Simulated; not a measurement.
# WS2 (Tungstenite): what the settings do to the optical spectrum

How far do the settings move the optical read-outs of WS2 (Tungstenite)? The cell comes from an older database entry, whose edges can differ from later determinations, mostly by under a per cent.

Main program and level: unnamed code; DFT, PBE, plane-wave PAW, default files, scalar-relativistic, independent-particle optical response without local fields.

Report form: the programs' logs are mostly left out.

The database entry behind the starting cell differs from later determinations by our own check (an axis about 1.4 % long against later determinations), so it need not match the best structure at ambient conditions.

In doubt: masses and optical values from hybrid runs of this build are listed as unsure, which bears on optical spectra.

## 1. Set-up

It takes space group P6_3/mmc (No. 194, hexagonal). Conventional cell: a = 3.180 Å, b = 3.180 Å, c = 12.500 Å, α = 90.00°, β = 90.00°, γ = 120.00°. Nearest to W lie 6 S at 2.41 Å. Nearest to S lie 3 W at 2.41 Å. Farther neighbours and most contacts between anions are not listed.

## 2. Spectrum

With the density converged, the vertical transitions are summed over the zone.

input.yaml reads:

```yaml
crystal:
  lattice:
    - [3.18, 0.0, 0.0]
    - [-1.59, 2.753960784, 0.0]
    - [0.0, 0.0, 12.5]
  atoms:
    - { symbol: W, position: [0.6666666667, 0.3333333333, 0.75] }
    - { symbol: W, position: [0.3333333333, 0.6666666667, 0.25] }
    - { symbol: S, position: [0.6666666667, 0.3333333333, 0.375] }
    - { symbol: S, position: [0.3333333333, 0.6666666667, 0.875] }
    - { symbol: S, position: [0.6666666667, 0.3333333333, 0.125] }
    - { symbol: S, position: [0.3333333333, 0.6666666667, 0.625] }
kpoints:
  mp_grid: { grid: [8, 8, 2] }
scf:
  occupations: { method: fixed }
hamiltonian:
  xc: pbe
  pseudopotentials: { kind: paw }
output:
  optics:
    e_range: [0, 20]
    de: 0.05
    sigma: 0.1
    nscf_kmesh: { grid: [9, 9, 2] }
    bands: { spectra_wanted_up_to: 20 }
```

Launch:

```console
dft run input.yaml --threads 4 --pin off --max-ram 8192MiB --backend cpu --events-out ev --progress --plain --runs-dir out
```

Run time: 45 s. Hardware: 4 threads of Arm Neoverse V2, shared host; peak memory 1.2 GiB.

This step gave:

| Quantity | Value |
| --- | --- |
| electronic dielectric constant ε∞, mean over x, y and z (by symmetry where fewer were run) | 12.57 |
| absorption onset, first axis (α over 10⁴ cm⁻¹, or the direct gap if that lies higher) | 1.739 eV |
| main peak of Im epsilon, first axis | 2.733 eV |
| photocurrent from vertical transitions in a film 500 nm thick on a perfect mirror (two passes), AM1.5G, no front reflection, all carriers collected | 21.35 mA/cm² |
| least direct gap on the mesh | 1.739 eV |
| bands summed | 76 |
| spectra valid up to | 24.60 eV |
| program's estimate of the k-sum error in Im epsilon | 0.06 % |
| electrons in the f-sum | 43.33 |

The Im ε by photon energy; read off at these points:

| photon energy (eV) | E ∥ x or y | E ∥ z |
| --- | --- | --- |
| 1.50 | 5.3e-4 | 0 |
| 2.00 | 6.93 | 0.00365 |
| 2.50 | 14.1 | 0.624 |
| 2.75 | 23.4 | 2.71 |
| 3.00 | 20.4 | 4.20 |
| 3.50 | 17.1 | 3.84 |
| 4.00 | 9.41 | 3.57 |
| 4.50 | 15.5 | 7.20 |
| 4.60 | 16.6 | 6.21 |
| 5.00 | 13.3 | 10.4 |
| 5.50 | 10.5 | 13.5 |
| 6.00 | 10.8 | 20.0 |
| 6.10 | 10.3 | 21.1 |
| 6.50 | 8.94 | 11.5 |
| 7.00 | 6.91 | 6.86 |
| 7.50 | 5.89 | 6.05 |
| 8.00 | 4.07 | 7.80 |
| 8.50 | 4.80 | 10.4 |
| 8.80 | 4.04 | 12.6 |
| 9.00 | 3.81 | 12.3 |
| 9.50 | 4.56 | 7.93 |
| 10.00 | 4.38 | 7.98 |
| 10.50 | 3.78 | 5.29 |
| 11.00 | 4.19 | 4.17 |
| 11.50 | 4.53 | 3.78 |
| 12.00 | 2.99 | 2.74 |
| 12.50 | 2.97 | 2.10 |
| 13.00 | 2.70 | 1.76 |
| 13.50 | 2.26 | 1.65 |
| 14.00 | 2.36 | 2.22 |
| 14.50 | 1.89 | 2.28 |
| 15.00 | 1.41 | 1.52 |
| 15.50 | 1.38 | 1.32 |
| 16.00 | 1.43 | 1.02 |
| 16.50 | 0.957 | 0.568 |
| 17.00 | 0.776 | 0.592 |
| 17.50 | 0.730 | 0.479 |
| 18.00 | 0.586 | 0.418 |
| 18.50 | 0.506 | 0.349 |
| 19.00 | 0.366 | 0.387 |
| 19.50 | 0.312 | 0.353 |
| 20.00 | 0.253 | 0.255 |

The most distinct maxima of the Im ε (E ∥ x or y) lie at 2.75 and 4.60 eV, the highest at 2.75 eV. 

## 3. Base functional on a coarse mesh, 8×8×2

A hybrid is affordable only on a coarse mesh and without interpolation, so the base functional is run as a yardstick in that way too.

input.yaml, the sections that differ from step 2:

```yaml
kpoints:
  mp_grid: { grid: [6, 6, 2] }
scf:
  occupations: { method: fixed }
  n_extra_bands: 20
output:
  optics:
    e_range: [0, 15]
    de: 0.05
    sigma: 0.2
    nscf_kmesh: { grid: [8, 8, 2] }
    kdotp_interpolation: "off"
    bands: scf
# crystal, hamiltonian: as in step 2
```

Wall time 2.5 s (4 threads); peak memory 0.41 GiB.

This step gave:

```
electronic dielectric constant ε∞, mean over x, y and z (by symmetry where fewer were run) : 12.34
least direct gap on the mesh                                                               : 2.185 eV
bands summed                                                                               : 46
spectra valid up to                                                                        : 10.72 eV
electrons in the f-sum                                                                     : 37.39
```

The sum runs over mesh points 0.29 Å⁻¹ apart with no interpolation, so peaks are partly noise of the mesh and static values carry its error.

The runs together, line E ∥ x or y. The Im ε, E ∥ x or y by photon energy; read off at these points:

| photon energy (eV) | base run | base functional on a coarse mesh, 8×8×2 |
| --- | --- | --- |
| 1.50 | 5.3e-4 | 4.2e-5 |
| 2.00 | 6.93 | 3.54 |
| 2.50 | 14.1 | 14.0 |
| 2.75 | 23.4 | 19.1 |
| 3.00 | 20.4 | 17.5 |
| 3.30 | 18.6 | 21.8 |
| 3.50 | 17.1 | 16.9 |
| 4.00 | 9.41 | 13.4 |
| 4.50 | 15.5 | 14.5 |
| 4.60 | 16.6 | 13.5 |
| 5.00 | 13.3 | 14.3 |
| 5.50 | 10.5 | 11.1 |
| 6.00 | 10.8 | 9.98 |
| 6.50 | 8.94 | 8.28 |
| 7.00 | 6.91 | 6.50 |
| 7.50 | 5.89 | 6.39 |
| 8.00 | 4.07 | 5.32 |
| 8.50 | 4.80 | 3.37 |
| 9.00 | 3.81 | 4.81 |
| 9.50 | 4.56 | 3.76 |
| 10.00 | 4.38 | 4.82 |
| 10.50 | 3.78 | 3.60 |
| 11.00 | 4.19 | - |
| 11.50 | 4.53 | - |
| 12.00 | 2.99 | - |
| 12.50 | 2.97 | - |
| 13.00 | 2.70 | - |
| 13.50 | 2.26 | - |
| 14.00 | 2.36 | - |
| 14.50 | 1.89 | - |
| 15.00 | 1.41 | - |
| 15.50 | 1.38 | - |
| 16.00 | 1.43 | - |
| 16.50 | 0.957 | - |
| 17.00 | 0.776 | - |
| 17.50 | 0.730 | - |
| 18.00 | 0.586 | - |
| 18.50 | 0.506 | - |
| 19.00 | 0.366 | - |
| 19.50 | 0.312 | - |
| 20.00 | 0.253 | - |

ε∞ goes from 12.6 to 12.3 and the least direct gap goes from 1.74 to 2.18 eV, in 5.4 % of the base run's time. The lines are 0.2 eV wide here and 0.1 eV there, which moves peaks by itself. This run lacks the estimate for the higher bands; the summed bands alone gave 12.5 in the other.

## 4. Hybrid HSE06

With a share of exact exchange the empty bands move up; the electron-hole attraction is still left out at this level.

This step: DFT, HSE06, plane-wave PAW, default files, scalar-relativistic, independent-particle optical response without local fields.

Changes to input.yaml since step 3:

```diff
@@ -18,3 +18,3 @@
 hamiltonian:
-  xc: pbe
+  xc: hse06
   pseudopotentials: { kind: paw }
@@ -25,4 +25,3 @@
     sigma: 0.2
-    nscf_kmesh: { grid: [8, 8, 2] }
-    kdotp_interpolation: "off"
+    nscf_kmesh: { grid: [9, 9, 2] }
     bands: scf
```

Run time: 21 min. Hardware: 4 threads; peak memory 2.1 GiB; 83 min of CPU time.

Numbers from this step:

* electronic dielectric constant ε∞, mean over x, y and z (by symmetry where fewer were run): 9.982
* least direct gap on the mesh: 2.218 eV
* spectra valid up to: 8.711 eV
* electrons in the f-sum: 42.06

The sum runs over mesh points 0.25 Å⁻¹ apart with no interpolation, so peaks are partly noise of the mesh and static values carry its error.

The runs together, line E ∥ x or y. The Im ε, E ∥ x or y by photon energy; read off at these points:

| photon energy (eV) | yardstick | hybrid HSE06 |
| --- | --- | --- |
| 1.500 | 4.2e-5 | 0 |
| 1.750 | 0.0518 | 0.0105 |
| 2.000 | 3.54 | 1.04 |
| 2.250 | 17.5 | 6.94 |
| 2.300 | 18.3 | 7.45 |
| 2.500 | 14.0 | 3.54 |
| 2.750 | 19.1 | 0.395 |
| 2.800 | 19.3 | 0.579 |
| 3.000 | 17.5 | 4.06 |
| 3.250 | 21.3 | 20.5 |
| 3.300 | 21.8 | 23.9 |
| 3.350 | 21.5 | 25.7 |
| 3.500 | 16.9 | 20.7 |
| 3.750 | 12.7 | 14.8 |
| 4.000 | 13.4 | 16.5 |
| 4.250 | 13.4 | 12.2 |
| 4.500 | 14.5 | 10.9 |
| 4.750 | 12.3 | 9.74 |
| 5.000 | 14.3 | 9.01 |
| 5.050 | 14.3 | 9.81 |
| 5.250 | 12.3 | 11.9 |
| 5.500 | 11.1 | 9.39 |
| 5.750 | 11.0 | 13.2 |
| 5.850 | 9.68 | 14.1 |
| 6.000 | 9.98 | 12.0 |
| 6.250 | 10.5 | 9.71 |
| 6.500 | 8.28 | 10.5 |
| 6.750 | 8.17 | 9.40 |
| 7.000 | 6.50 | 8.40 |
| 7.250 | 6.08 | 9.32 |
| 7.500 | 6.39 | 6.90 |
| 7.750 | 4.72 | 7.56 |
| 8.000 | 5.32 | 8.03 |
| 8.250 | 5.19 | 7.68 |
| 8.500 | 3.37 | 5.05 |
| 8.750 | 3.17 | - |
| 9.000 | 4.81 | - |
| 9.250 | 4.46 | - |
| 9.500 | 3.76 | - |
| 9.750 | 3.72 | - |
| 10.000 | 4.82 | - |
| 10.250 | 5.51 | - |
| 10.500 | 3.60 | - |

Against “base functional on a coarse mesh, 8×8×2”: ε∞ goes from 12.3 to 9.98 and the least direct gap goes from 2.18 to 2.22 eV, at 527 times that run's time.

## 5. Functional r2SCAN

r2SCAN is a meta-GGA; through the kinetic-energy density it tends to open gaps somewhat over a GGA.

This step: DFT, r2SCAN, plane-wave PAW, default files, scalar-relativistic, independent-particle optical response without local fields.

Changes to input.yaml since step 4:

```diff
@@ -13,8 +13,7 @@
 kpoints:
-  mp_grid: { grid: [6, 6, 2] }
+  mp_grid: { grid: [8, 8, 2] }
 scf:
   occupations: { method: fixed }
-  n_extra_bands: 20
 hamiltonian:
-  xc: hse06
+  xc: r2scan
   pseudopotentials: { kind: paw }
@@ -22,6 +21,6 @@
   optics:
-    e_range: [0, 15]
+    e_range: [0, 20]
     de: 0.05
-    sigma: 0.2
+    sigma: 0.1
     nscf_kmesh: { grid: [9, 9, 2] }
-    bands: scf
+    bands: { spectra_wanted_up_to: 20 }
```

It took 61 s on 4 threads; peak memory 1.5 GiB.

Read-outs, printed or worked out from the files:

| Property | Result |
| --- | --- |
| electronic dielectric constant ε∞, mean over x, y and z (by symmetry where fewer were run) | 11.65 |
| absorption onset, first axis (α over 10⁴ cm⁻¹, or the direct gap if that lies higher) | 1.862 eV |
| main peak of Im epsilon, first axis | 2.910 eV |
| photocurrent from vertical transitions in a film 500 nm thick on a perfect mirror (two passes), AM1.5G, no front reflection, all carriers collected | 17.91 mA/cm² |
| least direct gap on the mesh | 1.862 eV |
| bands summed | 76 |
| spectra valid up to | 25.81 eV |
| program's estimate of the k-sum error in Im epsilon | 0.07 % |
| electrons in the f-sum | 45.28 |

The runs together, line E ∥ x or y. Table of Im ε, E ∥ x or y by photon energy; read off at these points:

| photon energy (eV) | base run | functional r2SCAN |
| --- | --- | --- |
| 1.50 | 5.3e-4 | 0 |
| 2.00 | 6.93 | 5.12 |
| 2.50 | 14.1 | 8.98 |
| 2.75 | 23.4 | 17.5 |
| 2.90 | 21.5 | 22.2 |
| 3.00 | 20.4 | 21.3 |
| 3.50 | 17.1 | 17.3 |
| 4.00 | 9.41 | 11.8 |
| 4.50 | 15.5 | 11.4 |
| 4.60 | 16.6 | 12.1 |
| 4.90 | 14.3 | 15.3 |
| 5.00 | 13.3 | 14.7 |
| 5.50 | 10.5 | 10.9 |
| 6.00 | 10.8 | 9.26 |
| 6.50 | 8.94 | 9.36 |
| 7.00 | 6.91 | 7.93 |
| 7.50 | 5.89 | 5.87 |
| 8.00 | 4.07 | 5.10 |
| 8.50 | 4.80 | 3.66 |
| 9.00 | 3.81 | 3.97 |
| 9.50 | 4.56 | 3.35 |
| 10.00 | 4.38 | 3.72 |
| 10.50 | 3.78 | 4.66 |
| 11.00 | 4.19 | 3.64 |
| 11.50 | 4.53 | 3.89 |
| 12.00 | 2.99 | 5.10 |
| 12.50 | 2.97 | 3.51 |
| 13.00 | 2.70 | 3.06 |
| 13.50 | 2.26 | 2.82 |
| 14.00 | 2.36 | 2.53 |
| 14.50 | 1.89 | 2.29 |
| 15.00 | 1.41 | 2.20 |
| 15.50 | 1.38 | 1.57 |
| 16.00 | 1.43 | 1.34 |
| 16.50 | 0.957 | 1.21 |
| 17.00 | 0.776 | 1.16 |
| 17.50 | 0.730 | 0.858 |
| 18.00 | 0.586 | 0.749 |
| 18.50 | 0.506 | 0.641 |
| 19.00 | 0.366 | 0.541 |
| 19.50 | 0.312 | 0.460 |
| 20.00 | 0.253 | 0.359 |

ε∞ goes from 12.6 to 11.7, the least direct gap goes from 1.74 to 1.86 eV, the onset goes from 1.74 to 1.86 eV and the main peak goes from 2.73 to 2.91 eV, at 1.3 times the base run's time.

## 6. Functional LDA

Another local or semilocal functional on the same cell shows how much of the result is the choice of functional.

This step: DFT, LDA, plane-wave PAW, default files, scalar-relativistic, independent-particle optical response without local fields.

Changes to input.yaml since step 5:

```diff
@@ -17,3 +17,3 @@
 hamiltonian:
-  xc: r2scan
+  xc: lda
   pseudopotentials: { kind: paw }
```

Run time: 46 s. Hardware: 4 threads; peak memory 1.2 GiB; 3 min of CPU time.

Read-outs, printed or worked out from the files:

| Property | Result |
| --- | --- |
| electronic dielectric constant ε∞, mean over x, y and z (by symmetry where fewer were run) | 12.92 |
| absorption onset, first axis (α over 10⁴ cm⁻¹, or the direct gap if that lies higher) | 1.716 eV |
| main peak of Im epsilon, first axis | 2.691 eV |
| photocurrent from vertical transitions in a film 500 nm thick on a perfect mirror (two passes), AM1.5G, no front reflection, all carriers collected | 21.99 mA/cm² |
| least direct gap on the mesh | 1.716 eV |
| spectra valid up to | 24.39 eV |
| program's estimate of the k-sum error in Im epsilon | 0.06 % |
| electrons in the f-sum | 43.22 |

The Im ε, E ∥ x or y has structure finer than the step of the table below, so its rows give means over 1 eV, whole bins alone (the curve runs from 0 to 20 eV). Peaks (eV: height): base run 2.8: 23.4, 4.6: 16.6; functional LDA 2.7: 23.8, 4.6: 17.1.

The runs together, line E ∥ x or y. The Im ε, E ∥ x or y by photon energy; means over each step:

| photon energy (eV) | base run | functional LDA |
| --- | --- | --- |
| 1 | 0 | 4.9e-5 |
| 2 | 5.49 | 5.89 |
| 3 | 19.9 | 20.5 |
| 4 | 13.3 | 14.1 |
| 5 | 13.4 | 13.6 |
| 6 | 10.1 | 10.3 |
| 7 | 7.25 | 7.07 |
| 8 | 4.72 | 4.68 |
| 9 | 4.10 | 4.23 |
| 10 | 4.35 | 4.29 |
| 11 | 4.47 | 4.46 |
| 12 | 3.38 | 3.18 |
| 13 | 2.71 | 2.57 |
| 14 | 2.21 | 2.14 |
| 15 | 1.48 | 1.44 |
| 16 | 1.24 | 1.21 |
| 17 | 0.803 | 0.774 |
| 18 | 0.590 | 0.575 |
| 19 | 0.384 | 0.375 |

ε∞ goes from 12.6 to 12.9, the least direct gap goes from 1.74 to 1.72 eV, the onset goes from 1.74 to 1.72 eV and the main peak goes from 2.73 to 2.69 eV, at about the same cost.

## 7. Functional PBEsol

Against step 2, at the same geometry, the functional changes.

This step: DFT, PBEsol, plane-wave PAW, default files, scalar-relativistic, independent-particle optical response without local fields.

Changes to input.yaml since step 6:

```diff
@@ -17,3 +17,3 @@
 hamiltonian:
-  xc: lda
+  xc: pbesol
   pseudopotentials: { kind: paw }
```

Total energies of two functionals don't compare.

The job ended after 46 s (4 threads; peak memory 1.2 GiB; 3 min of CPU time).

Read-outs, printed or worked out from the files:

```
electronic dielectric constant ε∞, mean over x, y and z (by symmetry where fewer were run)                                                          : 12.76
absorption onset, first axis (α over 10⁴ cm⁻¹, or the direct gap if that lies higher)                                                               : 1.725 eV
main peak of Im epsilon, first axis                                                                                                                 : 2.715 eV
photocurrent from vertical transitions in a film 500 nm thick on a perfect mirror (two passes), AM1.5G, no front reflection, all carriers collected : 21.75 mA/cm²
least direct gap on the mesh                                                                                                                        : 1.725 eV
spectra valid up to                                                                                                                                 : 24.47 eV
electrons in the f-sum                                                                                                                              : 43.34
```

The Im ε, E ∥ x or y has structure finer than the step of the table below, so its rows give means over 1 eV, whole bins alone (the curve runs from 0 to 20 eV). Peaks (eV: height): base run 2.8: 23.4, 4.6: 16.6; functional PBEsol 2.7: 23.7, 4.6: 16.9.

The runs together, line E ∥ x or y. The Im ε, E ∥ x or y by photon energy; means over each step:

| photon energy (eV) | base run | functional PBEsol |
| --- | --- | --- |
| 1 | 0 | 3.1e-5 |
| 2 | 5.49 | 5.59 |
| 3 | 19.9 | 20.1 |
| 4 | 13.3 | 13.8 |
| 5 | 13.4 | 13.6 |
| 6 | 10.1 | 10.2 |
| 7 | 7.25 | 7.21 |
| 8 | 4.72 | 4.79 |
| 9 | 4.10 | 4.23 |
| 10 | 4.35 | 4.38 |
| 11 | 4.47 | 4.51 |
| 12 | 3.38 | 3.22 |
| 13 | 2.71 | 2.61 |
| 14 | 2.21 | 2.16 |
| 15 | 1.48 | 1.44 |
| 16 | 1.24 | 1.22 |
| 17 | 0.803 | 0.783 |
| 18 | 0.590 | 0.578 |
| 19 | 0.384 | 0.378 |

ε∞ goes from 12.6 to 12.8, the least direct gap goes from 1.74 to 1.72 eV, the onset goes from 1.74 to 1.72 eV and the main peak goes from 2.73 to 2.71 eV, at about the same cost.

## 8. Cost and result

Times are for 4 threads of Arm Neoverse V2, shared host. The series side by side:

| no. | run | electronic dielectric constant ε∞, mean over x, y and z (by symmetry where fewer were run) | least direct gap on the mesh (eV) | time | memory (GiB) |
| --- | --- | --- | --- | --- | --- |
| 1 | spectrum | 12.57 | 1.739 | 45 s | 1.2 |
| 2 | base functional on a coarse mesh, 8×8×2 (k not converged) | 12.34 | 2.185 | 2.5 s | 0.41 |
| 3 | hybrid HSE06 (k not converged) | 9.982 | 2.218 | 21 min | 2.1 |
| 4 | functional r2SCAN | 11.65 | 1.862 | 61 s | 1.5 |
| 5 | functional LDA | 12.92 | 1.716 | 46 s | 1.2 |
| 6 | functional PBEsol | 12.76 | 1.725 | 46 s | 1.2 |

## 9. Outcome

```json
{
  "electronic dielectric constant ε∞, mean over x, y and z (by symmetry where fewer were run) (independent particles)": "12.6",
  "absorption onset, first axis (α over 10⁴ cm⁻¹, or the direct gap if that lies higher)": "1.74 eV",
  "main peak of Im epsilon, first axis": "2.73 eV",
  "photocurrent from vertical transitions in a film 500 nm thick on a perfect mirror (two passes), AM1.5G, no front reflection, all carriers collected": "21.4 mA/cm²"
}
```

In words: ε∞ moves most in “hybrid HSE06, against base functional on a coarse mesh, 8×8×2” (-19 %), “functional r2SCAN” (-7 %) and “functional LDA” (+3 %). Lines 0.1 eV wide carry a tail of absorption under the direct gap, past the threshold already at 1.68 eV. Across the runs of step 8 the electronic dielectric constant ε∞, mean over x, y and z (by symmetry where fewer were run) runs from 9.98 (hybrid HSE06 (k not converged)) to 12.9 (functional LDA), while the wall time spans a factor of 527. Excitons and phonon-assisted transitions are missing, and so are local fields; PBE gaps are as a rule too small, which pulls the onset down and ε∞ up. In the base run ε includes the program's bounded estimate of what the bands above those summed add. Spin-orbit coupling is left out although heavy atoms are present.

[Logs are printed without paths, hosts, clocks, repeated set-up lines and the standing remarks that a program may print on its own settings, such as how far it seeks lower states.]

[Hosts, paths, dates, database ids (printed as entryN), source tags and the programs' standing remarks are cut or masked in the printed files.]
